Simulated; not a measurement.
## Lattice dynamics of CdO (Monteponite, Fm-3m)

Wanted: vibrations and spectra of CdO (Monteponite, Fm-3m); the cell is already relaxed. After the zone centre comes a 4×4×4 q mesh on a 16×16×16 k mesh.

Calculated with an electronic-structure code; DFT PBE+D3(BJ), scalar-relativistic, plane waves, PAW.

**Measured values to reproduce.**

For CdO, rocksalt (literature value from the 1960s), “Correlations of charge neutrality level with electronic structure and p-d hybridization” (2017, pmc:5244377) quotes earlier work: infrared mode (zone-centre TO) 262 cm⁻¹ [Literature value from 1960s infrared work, described only as suggested; sample details …].

### Step 1. The structure

Symmetry: Fm-3m, No. 225, cubic system. Conventional cell: a = 4.726 Å, b = 4.726 Å, c = 4.726 Å, α = 90.00°, β = 90.00°, γ = 90.00°. Nearest to Cd lie 6 O at 2.36 Å. Nearest to O lie 6 Cd at 2.36 Å. Farther neighbours and most contacts between anions are not listed.

Structure file:

```cif
data_structure
_symmetry_space_group_name_H-M 'P 1'
_symmetry_Int_Tables_number 1
_cell_length_a 3.3420
_cell_length_b 3.3420
_cell_length_c 3.3420
_cell_angle_alpha 60.000
_cell_angle_beta 60.000
_cell_angle_gamma 60.000
_cell_volume 26.39
loop_
_atom_site_label
_atom_site_type_symbol
_atom_site_fract_x
_atom_site_fract_y
_atom_site_fract_z
_atom_site_occupancy
Cd1 Cd 0.00000 0.00000 0.00000 1
O2 O 0.50000 0.50000 0.50000 1
```

### Step 2. Zone-centre response

The cell comes from relaxations at this level that are not shown. The zone centre comes first: it holds the modes that light can see, as far as symmetry allows. No field response is asked, since the mesh shows no gap.

File input.yaml:

```yaml
crystal:
  lattice:
    - [0.0, 2.3631629372, 2.3631629372]
    - [2.3631629372, 0.0, 2.3631629372]
    - [2.3631629372, 2.3631629372, 0.0]
  atoms:
    - { symbol: Cd, position: [0.0, 0.0, 0.0] }
    - { symbol: O, position: [0.5, 0.5, 0.5] }
kpoints:
  mp_grid: { grid: [16, 16, 16] }
hamiltonian:
  xc: pbe
  dispersion: d3bj
scf:
  occupations: { method: methfessel_paxton, width: 0.15 }
output:
  eigenvalues: true
phonons:
  method: dfpt
```

On the command line:

```console
> dft run input.yaml --threads 4 --pin off --max-ram 7168MiB --backend cpu --events-out ev --progress --plain --runs-dir out
```

Numbers of over 12 decimals in the logs are rounded to 6 here.

What it wrote:

```text
Engine: dft, aarch64-unknown-linux-gnu
Pseudopotentials: kind: paw
Pseudopotential: Cd, paw, valence charge 20, recommended cutoff 420 eV (normal), Cd.paw
Pseudopotential: O, paw, valence charge 6, recommended cutoff 420 eV (normal), O.paw
Functional definition: PBE
  parameter kappa = 0.804
  parameter beta = 0.066725
  exchange = pbe_x(kappa = kappa, mu = beta*pi^2/3)
  correlation = pbe_c(beta = beta)
Crystal: 2 atoms, lattice volume = 26.394 Å³
Basis set: ecut = 420 eV, 531 PW (Γ), exchange–correlation on 48×48×48 points (8 copies of the dense FFT grid, shifted against one another)
Bands: 17, of which v1, the nominal top of the filled ones, is band 13 counted from 1 (12 counted from 0)
Symmetry: 48 space group operations
k-points: 349 of 4096 (irreducible under 8 space group operations, time reversal used)
Non-local potential: Cd, projectors of the file, l = 0: 3, l = 1: 2, l = 2: 2, l = 3: 1
Non-local potential: O, projectors of the file, l = 0: 2, l = 1: 2, l = 2: 1
PAW form: soft (Blöchl's): semilocal exchange-correlation on the pseudo side does not see the compensation charge
PAW one-centre angular grid: Cd, 590 points (default); XC on 64 Gauss nodes
PAW one-centre angular grid: O, 110 points (default); XC on 64 Gauss nodes
Initial density: superposition of atomic densities (neutral atoms: chi_scale 0, normalization atom), corrected by the library's trained network
Initial wavefunctions: pseudopotential atomic-orbital guess
Functional: x = pbe(κ = 0.804, μ = 0.219515), c = pbe(β = 0.066725)
SCF iter   1: F=—  HF=-8822.009626 eV  |F-HF|=—  |Δ(HF+E_count)|=         —  Δρ=1.05e-3  dr2=1.58e-4  ethr=1.77e-3  ⟨swp⟩=4.4  Hψ=25161  notcnv=0
preconditioner: auto → none  [insulator: Δε(μ)=0.097 eV  Ē_g=15.312 eV  σ=0.150 eV  W_gap=0.51  n_scr=14 (ndim 8)  ℏωp=30.7 eV  f_vac=0.002  D(μ)=0.23/eV (n_scr^D=0)  ε∞_Penn≈5.0]
SCF iter   2: F=—  HF=-8822.010014 eV  |F-HF|=—  |Δ(HF+E_count)|=   3.87e-4  S|Δr|=    0.00e0  Δρ=3.40e-4  dr2=7.09e-6  ethr=6.08e-7  ⟨swp⟩=2.7  Hψ=12992  notcnv=0
SCF iter   3: F=—  HF=-8822.010052 eV  |F-HF|=—  |Δ(HF+E_count)|=   3.88e-5  S|Δr|=    0.00e0  Δρ=1.54e-4  dr2=1.48e-6  ethr=2.73e-8  ⟨swp⟩=2.1  Hψ=9263  notcnv=0
SCF iter   4: F=—  HF=-8822.010055 eV  |F-HF|=—  |Δ(HF+E_count)|=   2.99e-6  S|Δr|=    0.00e0  Δρ=1.15e-5  dr2=1.79e-8  ethr=5.69e-9  ⟨swp⟩=2.0  Hψ=9076  notcnv=0
SCF iter   5: F=—  HF=-8822.010055 eV  |F-HF|=—  |Δ(HF+E_count)|=   2.29e-8  S|Δr|=    0.00e0  Δρ=2.21e-6  dr2=5.56e-10  ethr=6.89e-11  ⟨swp⟩=2.1  Hψ=8904  notcnv=0
SCF iter   6: F=—  HF=-8822.010055 eV  |F-HF|=—  |Δ(HF+E_count)|=  8.44e-10  S|Δr|=    0.00e0  Δρ=4.17e-7  dr2=4.39e-11  ethr=2.14e-12  ⟨swp⟩=2.0  Hψ=9066  notcnv=0
SCF iter   7: F=-8822.010055 eV  HF=-8822.010055 eV  |F-HF|=0.00e0  |Δ(HF+E_count)|=  1.82e-12  S|Δr|=    0.00e0  Δρ=2.08e-8  dr2=6.85e-14  ethr=1.00e-12  ⟨swp⟩=5.0  Hψ=20519  notcnv=0
SCF 1 converged in 7 iterations: F = -8822.010055 eV  dr2 = 6.85e-14
  greatest PAW one-centre occupation: 1.000 electrons in one spin orbital (limit 2), on the Cd atom at site 0 (counted from 0), in its partial waves of l = 1
DFPT response loops at Γ: preconditioner auto → Kerker (q_TF=auto, 2.721 Å⁻¹) (partly filled bands, converged f_vac=0.002); β = 1.00, the filter's whole step (`scf.mixing.beta` (0.50) is not read by the response loops under this deck's `scf.mixing.preconditioner`; to damp them name `kerker` or `kerker_dos`, under which they read `scf.mixing.beta`, and type it under 1.00, their step now; both keys bind the ground state too); Broyden in place of MSR1
SCF converged after 7 iterations
Stability not checked: this state was not tested for a lower state beside it, because cold or Methfessel-Paxton smearing, or corrected tetrahedra, fill the levels in a way that the test cannot read (fill_not_monotonic; see scf.lower_state_search)
Free energy (F): -8822.010055 eV
Harris-Foulkes:  -8822.010055 eV  (|F-HF|=0.00e0)
Internal energy: -8822.011839 eV  (E = F + TS)
E sigma→0 (E₀):  -8822.010501 eV
Entropy (-TS):   0.001784 eV (0.892 meV/atom)
Fermi energy:    12.381753 eV
--- Per-component energies (eV) ---
  E_band       = -359.935681
  E_kinetic    = 679.521977
  E_local      = -3066.792734  (includes V_loc(G=0)·N_el)
  E_nonlocal   = 83.817821
  E_hartree    = 1418.812952
  E_xc         = -250.161945
  E_vxc        = -315.360921  (∫ρ·V_xc dr)
  E_paw        = -4243.059515  (= ΣΔE_a)
  E_vpaw       = -578.750096  (= ΣTr[D̂ρ^β])
  E_aug_tail   = 0.002352  (compensation charges beyond the density's cutoff)
  E_ewald      = -3443.574814
  E_disp       = -0.577934  (pairwise vdW)
  E_smearing   = 0.001784  (= −TS)
  E_closure    = 0.000000  (closes the sum)
  Σ components = -8822.010055   (vs F -8822.010055, Δ=0.00e0)
--- Band table (eV; the first three rows and the last of 349) ---
  k-point 0: bands = [... 9 lower, 5.9732, 11.0561, 11.0561, 11.0561, 11.9080, 26.8579, 29.2682, 29.2682]
  k-point 1: bands = [... 9 lower, 5.9448, 10.5774, 11.1094, 11.1094, 12.4435, 26.4263, 28.6771, 28.8633]
  k-point 2: bands = [... 9 lower, 5.8901, 9.9186, 11.2583, 11.2583, 13.2759, 25.2490, 28.0105, 28.0105]
  k-point 348: bands = [... 9 lower, 6.5329, 9.4433, 9.4433, 10.5185, 18.2678, 21.2019, 21.2019, 22.9900]
--- Phonons (Γ-DFPT): 2 representative perturbations + reference, on 349 of 4096 k-points (Σ response iterations 8) ---
  k mesh reduced under 8 symmetry operations, with k and −k counted as one. Each operation leaves every solved perturbation unchanged. A smaller set is not used because it would not reduce the number of displacements times k-points to solve
  ASR residual: 6.164e-6 → 0.000e0 eV/Å²; symmetrization residual: 5.224e-7 eV/Å²
  pairwise dispersion correction: d3bj (s6 = 1.0, s8 = 0.7875, a1 = 0.4289, a2_bohr = 4.4407), with the weights of each atom's references fixed at the reference crystal's, and the forces and stress that the weights' published response gives there kept as a pressure on the atom's counted neighbours (hamiltonian.dispersion)
  ASR residual per site (eV/Å²): 5.33e-6 6.16e-6
  Γ frequencies (cm⁻¹): 0.00 0.00 0.00 248.51 248.51 248.51
  non-analytic LO–TO correction: not included (Born effective charges unavailable; polar crystals: no LO–TO splitting at Γ)
```

Wall time 20 s (4 threads of Arm Neoverse N1, shared host); peak memory 0.67 GiB.

Reading the cycles: dr2 is the Hartree energy of the density residual (eV), the measure of convergence; HF is the Harris–Foulkes estimate of the energy, which meets the free energy F at convergence.

Numbers from this step:

```yaml
volume_per_atom: 13.20 Å³
gap_on_the_k_mesh: 0 eV
sum_rule_residual_before_enforcement: 6.16e-6 eV/Å²
point_group: m-3m
highest_optical_mode_at_the_zone_centre_no_lo_to_term: 248.5 cm⁻¹
lowest_optical_zone_centre_mode: 248.5 cm⁻¹
```

Patterns of degenerate modes are one choice out of their space. Modes at Γ, with each element's share of the kinetic energy:

```csv
mode,frequency (cm⁻¹),symmetry,Cd %,O %
1,0.0,acoustic,88,12
2,0.0,acoustic,88,12
3,0.0,acoustic,88,12
4,248.5,T1u,12,88
5,248.5,T1u,12,88
6,248.5,T1u,12,88
```

Displacements in mode 6 (248.5 cm⁻¹), the largest set to 1:
```
Cd1  0.00  0.00 -0.14
O2   0.00  0.01  1.00
```

Before it was imposed, the acoustic sum rule was missed by 6.2e-6 eV/Å². Small misses are needed for a sound result but don't prove that mesh and cutoff are converged. The lowest optical mode is real, 249 cm⁻¹.

### Step 3. Phonons on a q mesh

Stability and thermal properties need the whole zone. Linear response on a 4×4×4 q mesh gives force constants as far as a supercell of that size would.

input.yaml, as its differences from that of step 2:

```diff
@@ -19 +19,8 @@
   method: dfpt
+  qmesh: [4, 4, 4]
+  temperatures: { t_max: 1000, t_step: 50 }
+  qpath:
+    path:
+      - [[0.0, 0.0, 0.0], [0.5, 0.0, 0.5], [0.625, 0.25, 0.625]]
+      - [[0.375, 0.375, 0.75], [0.0, 0.0, 0.0], [0.5, 0.5, 0.5], [0.5, 0.25, 0.75], [0.5, 0.0, 0.5]]
+    npoints: 10
```

What it wrote:

```text
[...]
Crystal: 2 atoms, lattice volume = 26.394 Å³
Basis set: ecut = 420 eV, 531 PW (Γ), exchange–correlation on 48×48×48 points (8 copies of the dense FFT grid, shifted against one another)
Bands: 17, of which v1, the nominal top of the filled ones, is band 13 counted from 1 (12 counted from 0)
Symmetry: 48 space group operations
k-points: 145 of 4096
[...]
SCF iter   1: F=—  HF=-8822.009622 eV  |F-HF|=—  |Δ(HF+E_count)|=         —  Δρ=1.05e-3  dr2=1.58e-4  ethr=1.77e-3  ⟨swp⟩=4.4  Hψ=10446  notcnv=0
[...]
SCF iter   7: F=-8822.010055 eV  HF=-8822.010055 eV  |F-HF|=1.82e-12  |Δ(HF+E_count)|=  3.64e-12  S|Δr|=    0.00e0  Δρ=2.07e-8  dr2=6.78e-14  ethr=1.00e-12  ⟨swp⟩=5.0  Hψ=8543  notcnv=0
SCF 1 converged in 7 iterations: F = -8822.010055 eV  dr2 = 6.78e-14
[...]
iter 1 solved again at ethr=8.15e-9 eV; its pass at ethr=3.10e-3 eV (dr2=2.12e-6 eV) is discarded
SCF iter   1: F=—  HF=-8822.010056 eV  |F-HF|=—  |Δ(HF+E_count)|=         —  Δρ=8.34e-8  dr2=1.32e-12  ethr=8.15e-9  ⟨swp⟩=3.2  Hψ=17249  notcnv=0
eigensolver tolerance schedule: the retry pair's looser diagonalisation over-reported the residual by 1605214.77 of it (diagonalisation noise at an unbounded share of the residual, at the tolerance the schedule requests for it); recorded, not acted on — ethr = c·dr2/N_el stays at c = 1.0e-1
[...]
SCF iter   2: F=-8822.010055 eV  HF=-8822.010055 eV  |F-HF|=1.82e-12  |Δ(HF+E_count)|=   1.83e-9  S|Δr|=    0.00e0  Δρ=4.76e-8  dr2=3.97e-13  ethr=1.00e-12  ⟨swp⟩=5.2  Hψ=9417  notcnv=0
SCF 2 converged in 2 iterations: F = -8822.010055 eV  dr2 = 3.97e-13
phonons: the bands overlap, so this run is a metal and interpolates without the dipole-dipole term. If the crystal is really an insulator or semiconductor, its LO-TO splitting is missing
NSCF: frozen V_eff on 145 k-points
[...]
DFPT response loops at q = (0, 0, 0) (fractional): preconditioner auto → Kerker (q_TF=auto, 2.721 Å⁻¹) (partly filled bands, converged f_vac=0.002); β = 1.00, the filter's whole step (`scf.mixing.beta` (0.50) is not read by the response loops under this deck's `scf.mixing.preconditioner`; to damp them name `kerker` or `kerker_dos`, under which they read `scf.mixing.beta`, and type it under 1.00, their step now; both keys bind the ground state too); Broyden in place of MSR1
[...]
SCF converged after 7 iterations
[...]
Free energy (F): -8822.010055 eV
[...]
Internal energy: -8822.011839 eV  (E = F + TS)
E sigma→0 (E₀):  -8822.010501 eV
Entropy (-TS):   0.001784 eV (0.892 meV/atom)
Fermi energy:    12.381753 eV
[...]
--- Band table (eV; the first three rows and the last of 145) ---
  k-point 0: bands = [... 9 lower, 5.9732, 11.0561, 11.0561, 11.0561, 11.9080, 26.8579, 29.2682, 29.2682]
  k-point 1: bands = [... 9 lower, 5.9448, 10.5774, 11.1094, 11.1094, 12.4435, 26.4263, 28.6771, 28.8633]
  k-point 2: bands = [... 9 lower, 5.8901, 9.9186, 11.2583, 11.2583, 13.2759, 25.2490, 28.0105, 28.0105]
  k-point 144: bands = [... 9 lower, 6.5329, 9.4433, 9.4433, 10.5185, 18.2678, 21.2019, 21.2019, 22.9900]
--- Phonons (Γ-DFPT): 2 representative perturbations + reference (Σ response iterations 8) ---
  ASR residual: 5.998e-6 → 0.000e0 eV/Å²; symmetrization residual: 6.321e-7 eV/Å²
[...]
ASR residual per site (eV/Å²): 5.12e-6 6.00e-6
  Γ frequencies (cm⁻¹): 0.00 0.00 0.00 248.51 248.51 248.51
--- Phonons (arbitrary-q DFPT): 8 irreducible q on the 4×4×4 mesh ---
  q = [0.0000, 0.0000, 0.0000] (star 1, of the zone-centre solve; hermiticity 3.97e-7, symmetrization 3.51e-12): -0.00 -0.00 0.00 248.51 248.51 248.51
  q = [0.0000, 0.0000, 0.2500] (star 8, 2 solved perturbations on 2176 of 4096 k-point pairs; hermiticity 2.17e-7, symmetrization 9.89e-13): 68.99 68.99 139.05 231.47 231.47 439.58
[...]
q = [0.0000, 0.2500, 0.2500] (star 6, 4 solved perturbations in 3616 linear systems a pass and spin channel, the states on 1160 of 4096 k-point pairs; hermiticity 4.10e-7, symmetrization 2.75e-13): 69.75 69.75 142.58 282.30 282.30 381.92
[...]
sum rule: each row above includes the acoustic sum rule's correction from the zone centre's row sums; it moved no ω² by more than (0.32 cm⁻¹)²
  mesh force constants: q→R imaginary residual 3.38e-18; ASR residual 5.998e-6 → 0.000e0 eV/Å²; symmetrization residual 7.105e-15 eV/Å²
  interpolated dispersion: 62 rows × 6 modes
  density of states and harmonic sums: on the 24×24×24 q-mesh, interpolated from the force constants of a 4×4×4 supercell (no non-analytic term)
  largest difference from the sums on the solved wave vectors: F 1.13e-2 eV, S 1.54e-5 and C_V 4.02e-6 eV/K
  zero-point energy: 0.080371 eV/cell   skipped modes (ω ≤ 0): 3   left out of the sums: 3.62e-5 of the cell's modes: C_V's classical limit lies that fraction below 3 k_B per atom; for a crystal, a wire or a layer, F and S can be off by more, and a phonons.interpolated_qmesh denser along its periods is the remedy for the sampling
```

It took 15 min on 4 threads; peak memory 4.1 GiB; 46 min of CPU time.

Numbers from this step:

```yaml
sum_rule_residual_before_enforcement: 6.00e-6 eV/Å²
lowest_frequency_on_the_path: 0 cm⁻¹
highest_frequency_on_the_path_or_at_a_solved_wavevector: 453.8 cm⁻¹
mean_frequency: 216.1 cm⁻¹
debye_temperature_second_moment: 453 K
logarithmic_mean_frequency: 185.5 cm⁻¹
lowest_mode_on_the_q_mesh_acoustic_modes_at_gamma_apart: 68.99 cm⁻¹
zero_point_energy_per_atom: 40.19 meV
heat_capacity_at_300_k: 22.42 J/(mol atoms K)
vibrational_entropy_at_300_k: 29.20 J/(mol atoms K)
```

Frequencies (cm⁻¹) solved at each irreducible wavevector; negative means imaginary. Frequencies by wavevector, by row:

```csv
q in reciprocal lattice units,star,mode 1,mode 2,mode 3,mode 4,mode 5,mode 6
0 0 0,1,0,0,0,248.5,248.5,248.5
0 0 0.25,8,69,69,139.1,231.5,231.5,439.6
0 0 -0.5,4,104,104,198.2,198.2,201.9,429.3
0 0.25 0.25,6,69.8,69.8,142.6,282.3,282.3,381.9
0 0.25 -0.5,24,95.4,117.8,164.5,267.1,300.4,398.6
0 0.25 -0.25,12,103.4,104.6,169.9,203.2,319.3,405.7
0 -0.5 -0.5,3,92.6,92.6,147.2,309.7,309.7,378.2
0.25 -0.5 -0.25,6,125.7,125.7,133.3,319.4,348.1,348.1
```

Interpolated from a 4×4×4 q mesh. The phonon branches at the labelled points (cm⁻¹):

```csv
point,branch 1,branch 2,branch 3,branch 4,branch 5,branch 6
Γ,0,0,0,248,248,248
halfway,70,70,143,282,282,382
X,93,93,147,310,310,378
halfway,94,111,144,303,328,374
U,100,135,140,280,359,360
jump to K,100,135,140,280,359,360
halfway,82,86,153,197,303,422
Γ,0,0,0,248,248,248
halfway,69,69,139,232,232,440
L,104,104,198,198,202,429
halfway,108,114,174,245,293,402
W,126,126,133,319,348,348
halfway,106,115,141,316,325,370
X,93,93,147,310,310,378
```

The phonon branches as a text plot (rows in cm⁻¹):

```
    444 |                                   ****
    425 |                       *               *****
    407 |                    *** *         *         **
    388 |      ******       *     **                   **
    369 |    **      *******              *                 *****
    350 |               ****                             ***
    331 |   *          *    ***     *                   *   **
    312 |           ****       **        *             * ********
    293 |  *    ****    **       *                    *
    274 |   ****          *       ****  *            *  *
    255 |***               *         *****             *
    236 |                   *       **    ***       ***
    217 |                    **   **         **    **
    199 |                      ***             ******
    180 |                    **               **     **
    161 |       ****       **  **            *         **
    142 |      *    *******      *          *            ********
    123 |    **         *  **              *          ********
    104 |   *         **********  **           *********     ***
     85 |       ********        *         *  **                 *
     66 |  * ***                 *  *    * **
     47 |   *                     ****    *
     28 | **                        **  **
      9 |**                          ****
         Γ           X  U|K            Γ         L        W     X
```

Tetrahedra on a 24×24×24 mesh, mean over bins of 5 cm-1. Interpolated from a 4×4×4 q mesh. The phonon density of states by wavenumber; read off at these points:

```csv
wavenumber (cm⁻¹),phonon density of states (1/cm⁻¹/cell)
2,1.0e-5
18,3.5e-4
32,0.0014
48,0.00359
68,0.00952
82,0.0188
98,0.0441
108,0.0600
112,0.0387
128,0.0140
142,0.0144
158,0.0276
178,0.0109
192,0.00406
208,0.0108
222,0.0118
238,0.0127
252,0.0141
268,0.0159
282,0.0183
302,0.0178
318,0.0118
332,0.0096
348,0.00483
362,0.00468
378,0.0152
392,0.0147
412,0.0131
428,0.00994
442,0.00389
458,0
```

(Part 1 of 2 ends here.)

[Logs are printed without paths, hosts, clocks, repeated set-up lines and the standing remarks that a program may print on its own settings, such as how far it seeks lower states.]

[Hosts, paths, dates, database ids (printed as entryN), source tags and the programs' standing remarks are cut or masked in the printed files.]
